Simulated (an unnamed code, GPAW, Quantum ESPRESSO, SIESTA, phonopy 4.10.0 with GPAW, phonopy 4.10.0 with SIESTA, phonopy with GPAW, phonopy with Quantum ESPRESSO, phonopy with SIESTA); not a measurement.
# TiH (Fm-3m): bases and programs for finite displacements, part 2 of 2

Aim: the phonons of TiH (Fm-3m) from the forces of several programs and bases.

Quantum ESPRESSO 7.5; DFT LDA, plane waves, GBRV ultrasoft pseudopotentials (first level; the others are named where they enter).

So far. Step 5 (From forces to phonons, Quantum ESPRESSO LDA (own cell)): The lowest mode on the 2×2×2 mesh, acoustic ones at Γ apart, lies at 157 cm⁻¹. Step 6 (Relaxing the cell, GPAW LDA): Little changed from the start: no atom moved by 0.005 Å and no cell edge by 0.1 %.

**8. From forces to phonons, GPAW LDA (own cell)**

Level of this step: DFT LDA, scalar-relativistic, plane waves, GPAW PAW setups (phonopy 4.10.0 with GPAW).

The input, phonons.py:

```python
import numpy as np
import phonopy

ph = phonopy.load('phonopy_disp.yaml', produce_fc=False, is_nac=False)
f = np.load('forces.npy')
ph.forces = f - f.mean(axis=1, keepdims=True)
ph.produce_force_constants()
ph.symmetrize_force_constants()
ph.run_mesh([2, 2, 2], is_gamma_center=True)
for q, w, x in zip(ph.mesh.qpoints, ph.mesh.weights, ph.mesh.frequencies):
    print('q', np.round(q, 4), 'weight', w, 'THz', np.round(x, 3))
ph.run_mesh([15, 15, 15], is_gamma_center=True)
ph.run_thermal_properties(temperatures=[100, 300], cutoff_frequency=0.05)
for t, F, S, C in zip(*ph.thermal_properties.thermal_properties):
    print(f'T {t:.0f} K  F {F:.3f} kJ/mol  S {S:.3f} J/K/mol  Cv {C:.3f} J/K/mol')
```

Command:

```sh
$ python phonons.py
```

The log of the run:

```text
q [0. 0. 0.] weight 1 THz [-0.     0.     0.    28.589 28.589 28.589]
q [-0.5  0.   0. ] weight 4 THz [ 4.706  4.706  9.567 26.954 28.99  28.99 ]
q [-0.5 -0.5  0. ] weight 3 THz [ 6.335  6.335  6.769 28.489 28.489 28.802]
T 100 K  F 20.435 kJ/mol  S 6.735 J/K/mol  Cv 13.191 J/K/mol
T 300 K  F 16.694 kJ/mol  S 29.283 J/K/mol  Cv 28.577 J/K/mol
```

Numbers from this step:

```
highest optical zone-centre mode (no LO-TO term)                   : 953.6 cm⁻¹
lowest optical zone-centre mode                                    : 953.6 cm⁻¹
lowest mode on the q mesh (acoustic ones at the zone centre apart) : 157.0 cm⁻¹
```

No LO-TO term; unit eigenvectors of the mass-weighted matrix. Modes at Γ, with each element's share of the kinetic energy:

| mode | frequency (cm⁻¹) | symmetry | Ti % | H % |
| --- | --- | --- | --- | --- |
| 1 | 0.0 | T1u | 98 | 2 |
| 2 | 0.0 | T1u | 98 | 2 |
| 3 | 0.0 | T1u | 98 | 2 |
| 4 | 953.6 | T1u | 2 | 98 |
| 5 | 953.6 | T1u | 2 | 98 |
| 6 | 953.6 | T1u | 2 | 98 |

Frequencies (cm⁻¹) at each irreducible wavevector; negative means imaginary. Frequencies by wavevector:

```
q (fractions)  star  mode 1  mode 2  mode 3  mode 4  mode 5  mode 6
        0 0 0     1       0       0       0   953.6   953.6   953.6
     -0.5 0 0     4     157     157   319.1   899.1     967     967
  -0.5 -0.5 0     3   211.3   211.3   225.8   950.3   950.3   960.7
```

Phonopy, no LO-TO term. The phonon branches at the labelled points (cm⁻¹):

```
    point  branch 1  branch 2  branch 3  branch 4  branch 5  branch 6
        Γ         0         0         0       954       954       954
  halfway       163       163       196       950       950       950
        X       211       211       226       950       950       961
  halfway       206       223       226       947       953       960
        U       191       226       249       938       956       960
jump to K       191       226       249       938       956       960
  halfway       122       173       242       928       949       966
        Γ         0         0         0       954       954       954
  halfway       118       118       227       926       960       960
        L       157       157       319       899       967       967
  halfway       174       194       289       919       960       965
        W       224       225       225       947       954       954
  halfway       217       218       227       949       951       958
        X       211       211       226       950       950       961
```

The phonon branches as a text plot (rows in cm⁻¹):

```
    949 |********************************************************
    908 |                   *****           ***********
    868 |
    828 |
    787 |
    747 |
    706 |
    666 |
    626 |
    585 |
    545 |
    505 |
    464 |
    424 |
    383 |
    343 |
    303 |                                      ********
    262 |                *******             **        ***
    222 |       *************** **          *          **********
    182 |     *****     *****  ** *        *       ******
    141 |    **              *******     **  ********
    101 |  ***                   ****   * ***
     61 | **                       **** **
     20 |**                          ***
         Γ           X  U|K            Γ         L        W     X
```

The phonon density of states has structure finer than the step of the table below, so its rows give means over 25 cm⁻¹, whole bins alone (the curve runs from -10 to 1008 cm⁻¹). Peaks (cm⁻¹: height): H 956.6: 0.0859; Ti 201.2: 0.0244.

Phonopy on the run's constants, 21x21x21 mesh, Gaussian sigma 7.3 cm-1. The phonon density of states by wavenumber; means over each step; values in 1/cm⁻¹/cell:

```csv
wavenumber (cm⁻¹),H,Ti
25,5.4e-7,1.3e-4
50,9.3e-6,5.4e-4
75,2.1e-5,0.00133
100,3.4e-5,0.00291
125,4.9e-5,0.00649
150,6.3e-5,0.0156
175,8.0e-5,0.0233
200,9.5e-5,0.0237
225,6.7e-5,0.0156
250,3.5e-5,0.0121
275,2.4e-5,0.0115
300,8.4e-6,0.00539
325,0,8.3e-4
350,0,1.8e-6
375,0,0
400,0,0
425,0,0
450,0,0
475,0,0
500,0,0
525,0,0
550,0,0
575,0,0
600,0,0
625,0,0
650,0,0
675,0,0
700,0,0
725,0,0
750,0,0
775,0,0
800,0,0
825,0,0
850,0,0
875,5.2e-5,0
900,0.00499,7.7e-6
925,0.0237,8.2e-5
950,0.0622,3.2e-4
975,0.0287,7.9e-5
```

The highest mode goes from 971.5 cm⁻¹ in the first level to 968.8 cm⁻¹, in a cell 0.2 % larger, which alone would push it that way.

**9. Side by side: Quantum ESPRESSO LDA GBRV ultrasoft 40 (own cell) and GPAW LDA 650 (own cell)**

Modes are matched by rank at each shared wavevector, so modes of unlike symmetry can be paired where their order differs.

Numbers from this step:

* root-mean-square difference: 2.22 cm⁻¹
* largest difference: 3.09 cm⁻¹
* root-mean-square difference on the path: 2 cm⁻¹
* largest difference on the path: 3.1 cm⁻¹

The 12 of 15 modes that differ most. Frequencies side by side:

```
q (reciprocal lattice)  mode  Quantum ESPRESSO LDA GBRV ultrasoft 40 (own cell) (cm⁻¹)  GPAW LDA 650 (own cell) (cm⁻¹)
                 0 0 0     4                                                     956.7                           953.6
                 0 0 0     5                                                     956.7                           953.6
                 0 0 0     6                                                     956.7                           953.6
              -0.5 0 0     4                                                     900.5                           899.1
              -0.5 0 0     5                                                     969.4                             967
              -0.5 0 0     6                                                     969.4                             967
           -0.5 -0.5 0     1                                                     212.4                           211.3
           -0.5 -0.5 0     2                                                     212.4                           211.3
           -0.5 -0.5 0     3                                                     226.9                           225.8
           -0.5 -0.5 0     4                                                     953.3                           950.3
           -0.5 -0.5 0     5                                                     953.3                           950.3
           -0.5 -0.5 0     6                                                     963.8                           960.7
```

Lines: Quantum ESPRESSO LDA GBRV ultrasoft 40 (own cell). The phonon branches at the labelled points (cm⁻¹):

| point | branch 1 | branch 2 | branch 3 | branch 4 | branch 5 | branch 6 |
| --- | --- | --- | --- | --- | --- | --- |
| Γ | 0 | 0 | 0 | 957 | 957 | 957 |
| halfway | 163 | 163 | 197 | 952 | 952 | 953 |
| X | 212 | 212 | 227 | 953 | 953 | 964 |
| halfway | 207 | 224 | 227 | 950 | 956 | 962 |
| U | 192 | 227 | 250 | 940 | 959 | 963 |
| K | 192 | 227 | 250 | 940 | 959 | 963 |
| halfway | 122 | 173 | 242 | 931 | 952 | 969 |
| Γ | 0 | 0 | 0 | 957 | 957 | 957 |
| halfway | 118 | 118 | 228 | 929 | 962 | 962 |
| L | 157 | 157 | 320 | 900 | 969 | 969 |
| halfway | 175 | 194 | 289 | 921 | 963 | 967 |
| W | 225 | 226 | 226 | 950 | 957 | 957 |
| halfway | 218 | 219 | 228 | 952 | 954 | 961 |
| X | 212 | 212 | 227 | 953 | 953 | 964 |

The same for GPAW LDA 650 (own cell):

| point | branch 1 | branch 2 | branch 3 | branch 4 | branch 5 | branch 6 |
| --- | --- | --- | --- | --- | --- | --- |
| Γ | 0 | 0 | 0 | 954 | 954 | 954 |
| X | 211 | 211 | 226 | 950 | 950 | 961 |
| U | 191 | 226 | 249 | 938 | 956 | 960 |
| K | 191 | 226 | 249 | 938 | 956 | 960 |
| Γ | 0 | 0 | 0 | 954 | 954 | 954 |
| L | 157 | 157 | 319 | 899 | 967 | 967 |
| W | 224 | 225 | 225 | 947 | 954 | 954 |
| X | 211 | 211 | 226 | 950 | 950 | 961 |

The first set of phonon branches as a text plot (rows in cm⁻¹):

```
    951 |********************************************************
    911 |                   *****           ***********
    870 |
    830 |
    789 |
    749 |
    708 |
    668 |
    627 |
    587 |
    546 |
    506 |
    466 |
    425 |
    385 |
    344 |
    304 |                                      ********
    263 |                *******             **        ***
    223 |       *************** **          *          **********
    182 |     *****      ****  ** *        *       ******
    142 |    **              *******     **  ********
    101 |  ***                   ****   * ***
     61 | **                       **** **
     20 |**                          ***
         Γ           X   K             Γ         L        W     X
```

Differences on the mesh leave out the acoustic modes at Γ and count each listed wavevector once.

The largest difference on the solved modes is 3.1 cm⁻¹, 0.32 % of the first level's highest frequency, between 957 and 954 cm⁻¹ as paired by rank.

**10. Forces on displaced supercells, SIESTA LDA DZP**

Strictly confined atomic orbitals (DZP) keep the basis small; forces then carry an error of the basis and a ripple from the real-space grid.

This step: DFT LDA, numerical atomic orbitals (DZP), PseudoDojo norm-conserving pseudopotentials converted to PSML (SIESTA 5.4.2).

The input, forces.py:

```python
import os
import numpy as np
from ase.io import read, write
from ase.units import Rydberg
from ase.calculators.siesta import Siesta
from ase.calculators.siesta.parameters import Species
from glob import glob

def calculator(label):
    return Siesta(label='siesta', directory=label, command='mpirun -n 4 siesta < PREFIX.fdf > PREFIX.out', xc='PW92', basis_set='DZP',
                  energy_shift=0.005 * Rydberg, mesh_cutoff=800 * Rydberg, spin='non-polarized', pseudo_path=os.path.abspath('pseudo'), symlink_pseudos=True,
                  species=[Species(symbol=e, basis_set='DZP', pseudopotential=e + '.psml') for e in ['Ti', 'H']],
                  fdf_arguments={'kgrid.MonkhorstPack': ['8 0 0 0.0', '0 8 0 0.0', '0 0 8 0.0'], 'SCF.DM.Tolerance': 1e-6, 'MaxSCFIterations': 200, 'SCF.MustConverge': True,
                                 'ElectronicTemperature': '0.1 eV', 'SCF.Mixer.Weight': 0.2, 'SCF.Mixer.History': 8, 'Diag.ParallelOverK': True,
                                 'Grid.CellSampling': ['0.5 0.5 0.0', '0.5 0.0 0.5', '0.0 0.5 0.5']})

forces = []
for name in sorted(glob('POSCAR-*')):
    atoms = read(name, format='vasp')
    atoms.calc = calculator(name.replace('POSCAR', 'disp'))
    forces.append(atoms.get_forces())
    print(name, 'energy', round(atoms.get_potential_energy(), 6), 'eV  largest force', round(float(abs(forces[-1]).max()), 5), 'eV/A', flush=True)
np.save('forces.npy', np.array(forces))
```

The input, POSCAR:

```
Ti H 
 1.0000000000000000
    -2.0528824999999999    0.0000000000000000    2.0528824999999999
     0.0000000000000000    2.0528824999999995    2.0528824999999995
    -2.0528824999999999    2.0528824999999999    0.0000000000000000
 Ti  H  
   1   1
Direct
 -0.0000000000000000  0.0000000000000000 -0.0000000000000000
  0.5000000000000000  0.5000000000000001  0.5000000000000000
```

The input, displace.py:

```python
import phonopy
from phonopy.interface.calculator import read_crystal_structure, write_supercells_with_displacements

cell, info = read_crystal_structure('POSCAR', interface_mode='vasp')
ph = phonopy.Phonopy(cell, supercell_matrix=[2, 2, 2], primitive_matrix='P')
ph.generate_displacements(distance=0.03)
write_supercells_with_displacements('vasp', ph.supercell, ph.supercells_with_displacements)
ph.save('phonopy_disp.yaml')
print(len(ph.supercells_with_displacements), 'displaced supercells of', len(ph.supercell), 'atoms')
```

Command:

```sh
$ python displace.py
$ python forces.py
```

The log of the run:

```text
POSCAR-001 energy -13047.832353 eV  largest force 0.18283 eV/A
POSCAR-002 energy -13047.834692 eV  largest force 0.07376 eV/A
```

Numbers from this step:

```
net force left over, by displaced cell : 6.00e-5, 3.00e-5 eV/Å
```

The largest force components lie between 0.074 and 0.18 eV/Å.

**11. From forces to phonons, SIESTA LDA DZP**

phonons.py is that of step 8.

Command:

```sh
$ python phonons.py
```

The log of the run:

```text
q [0. 0. 0.] weight 1 THz [ 0.     0.     0.    29.193 29.193 29.193]
q [-0.5  0.   0. ] weight 4 THz [ 4.929  4.929  9.673 27.654 29.538 29.538]
q [-0.5 -0.5  0. ] weight 3 THz [ 6.523  6.523  7.014 29.144 29.144 29.599]
T 100 K  F 20.935 kJ/mol  S 6.313 J/K/mol  Cv 12.755 J/K/mol
T 300 K  F 17.325 kJ/mol  S 28.462 J/K/mol  Cv 28.154 J/K/mol
```

Numbers from this step:

```
highest optical zone-centre mode (no LO-TO term)                   : 973.8 cm⁻¹
lowest optical zone-centre mode                                    : 973.8 cm⁻¹
lowest mode on the q mesh (acoustic ones at the zone centre apart) : 164.4 cm⁻¹
```

No LO-TO term; unit eigenvectors of the mass-weighted matrix. The modes at Γ (shares of kinetic energy by element, %):

```csv
mode,frequency (cm⁻¹),symmetry,Ti %,H %
1,0.0,T1u,98,2
2,0.0,T1u,98,2
3,0.0,T1u,98,2
4,973.8,T1u,2,98
5,973.8,T1u,2,98
6,973.8,T1u,2,98
```

Frequencies (cm⁻¹) at each irreducible wavevector; negative means imaginary. Frequencies by wavevector:

```csv
q (fractions),star,mode 1,mode 2,mode 3,mode 4,mode 5,mode 6
0 0 0,1,0,0,0,973.8,973.8,973.8
-0.5 0 0,4,164.4,164.4,322.7,922.4,985.3,985.3
-0.5 -0.5 0,3,217.6,217.6,234,972.1,972.1,987.3
```

The top of the spectrum, reached at another wavevector, goes from 972 cm⁻¹ in the first level to 988 cm⁻¹ in the same cell.

**12. The two compared: Quantum ESPRESSO LDA GBRV ultrasoft 40 (own cell) and SIESTA LDA DZP**

Modes are paired by rank here, not by symmetry.

Numbers from this step:

* root-mean-square difference: 14.91 cm⁻¹
* largest difference: 23.53 cm⁻¹
* root-mean-square difference on the path: 13.9 cm⁻¹
* largest difference on the path: 23.6 cm⁻¹

The 12 of 15 modes that differ most. Frequencies side by side:

```
q (reciprocal lattice)  mode  Quantum ESPRESSO LDA GBRV ultrasoft 40 (own cell) (cm⁻¹)  SIESTA LDA DZP (cm⁻¹)
                 0 0 0     4                                                     956.7                  973.8
                 0 0 0     5                                                     956.7                  973.8
                 0 0 0     6                                                     956.7                  973.8
              -0.5 0 0     1                                                     157.3                  164.4
              -0.5 0 0     2                                                     157.3                  164.4
              -0.5 0 0     4                                                     900.5                  922.4
              -0.5 0 0     5                                                     969.4                  985.3
              -0.5 0 0     6                                                     969.4                  985.3
           -0.5 -0.5 0     3                                                     226.9                    234
           -0.5 -0.5 0     4                                                     953.3                  972.1
           -0.5 -0.5 0     5                                                     953.3                  972.1
           -0.5 -0.5 0     6                                                     963.8                  987.3
```

Lines: Quantum ESPRESSO LDA GBRV ultrasoft 40 (own cell). The phonon branches at the labelled points (cm⁻¹):

```csv
point,branch 1,branch 2,branch 3,branch 4,branch 5,branch 6
Γ,0,0,0,957,957,957
halfway,163,163,197,952,952,953
X,212,212,227,953,953,964
halfway,207,224,227,950,956,962
U,192,227,250,940,959,963
K,192,227,250,940,959,963
halfway,122,173,242,931,952,969
Γ,0,0,0,957,957,957
halfway,118,118,228,929,962,962
L,157,157,320,900,969,969
halfway,175,194,289,921,963,967
W,225,226,226,950,957,957
halfway,218,219,228,952,954,961
X,212,212,227,953,953,964
```

The same for SIESTA LDA DZP:

```
point  branch 1  branch 2  branch 3  branch 4  branch 5  branch 6
    Γ         0         0         0       974       974       974
    X       218       218       234       972       972       987
    U       198       233       254       960       981       981
    K       198       233       254       960       981       981
    Γ         0         0         0       974       974       974
    L       164       164       323       922       985       985
    W       231       231       231       968       977       977
    X       218       218       234       972       972       987
```

The first set of phonon branches as a text plot (rows in cm⁻¹):

```
    967 |********************************************************
    926 |                **********       ******    ******
    885 |                                       ****
    844 |
    803 |
    762 |
    720 |
    679 |
    638 |
    597 |
    556 |
    515 |
    473 |
    432 |
    391 |
    350 |
    309 |                                      ********
    268 |                 ******             **        ***
    226 |       **************  **          *          **********
    185 |     *****     ***** *** *        *        ******
    144 |    ***             *** ***     **  ********
    103 |   **                  *****   * ***
     62 | **                       **** **
     21 |**                          ***
         Γ           X   K             Γ         L        W     X
```

Differences on the mesh leave out the acoustic modes at Γ and count each listed wavevector once.

The largest difference on the solved modes is 23.5 cm⁻¹, 2.4 % of the first level's highest frequency, between 964 and 987 cm⁻¹ as paired by rank.

**13. All levels side by side**

Results are set side by side.

No LO-TO term in any row. Ladder, by row:

```
                                            level  volume (Å³/atom)  highest (cm⁻¹)  mean of the real modes (cm⁻¹)  deepest imaginary point, path included (cm⁻¹; 0: none)  zero-point energy (eV/cell)  supercell
Quantum ESPRESSO LDA GBRV ultrasoft 40 (own cell)             8.652           971.5                          576.5                                                       0                       0.2144      2x2x2
                          GPAW LDA 650 (own cell)             8.672           968.8                          574.9                                                       0                       0.2138      2x2x2
                                   SIESTA LDA DZP             8.652           987.9                          588.4                                                       0                       0.2188      2x2x2
```

The highest mode spans 968.8 to 987.9 cm⁻¹ over the rows.

**14. Outcome**

```json
{
 "space group after relaxation": "Fm-3m",
 "highest optical zone-centre mode (no LO-TO term) (first level)": "956.7 cm⁻¹",
 "lowest mode on the q mesh (acoustic ones at the zone centre apart) (first level)": "157.3 cm⁻¹",
 "highest frequency, Quantum ESPRESSO LDA GBRV ultrasoft 40 (own cell)": "971.5 cm⁻¹",
 "highest frequency, GPAW LDA 650 (own cell)": "968.8 cm⁻¹",
 "highest frequency, SIESTA LDA DZP": "987.9 cm⁻¹"
}
```

In words: In the first level's cell, SIESTA LDA DZP misses Quantum ESPRESSO LDA GBRV ultrasoft 40 by 1.5 % of its highest frequency (root mean square). Each in its own relaxed cell, GPAW LDA 650 misses Quantum ESPRESSO LDA GBRV ultrasoft 40 by 0.23 % of its highest frequency (root mean square). With Quantum ESPRESSO LDA, TiH is stable on the wavevectors solved, and its spectrum reaches 972 cm⁻¹. GPAW LDA 650 (own cell) and SIESTA LDA DZP stand 1.8 % apart by the same measure. Where modes are paired by rank, a crossing of modes can hide larger changes than these shares show. These are harmonic frequencies at zero temperature: anharmonic shifts and linewidths and thermal expansion are left out. In a metal the frequencies hang on the k mesh and the smearing, most of all near Kohn anomalies. The runs are without spin polarisation, although the cell has an odd electron count or an open d or f shell, so a magnetic state was not tested. The unnamed code's run uses PAW files made for PBE under another functional. The q mesh stands for a supercell only 5.8 Å across, so branches between the solved wavevectors are rough. The structure comes from a database and need not be the phase that is stable at ambient conditions. The electrons are smeared by 0.1 eV in the forces, which acts like an electron temperature; in a metal or semimetal, modes can move by several per cent with it and with the k mesh.

[Host names and launcher messages were left out of these logs when they were recorded.]

[Logs are printed without paths, hosts, clocks, repeated set-up lines and the standing remarks that a program may print on its own settings, such as how far it seeks lower states.]

[Hosts, paths, dates, database ids (printed as entryN), source tags and the programs' standing remarks are cut or masked in the printed files.]
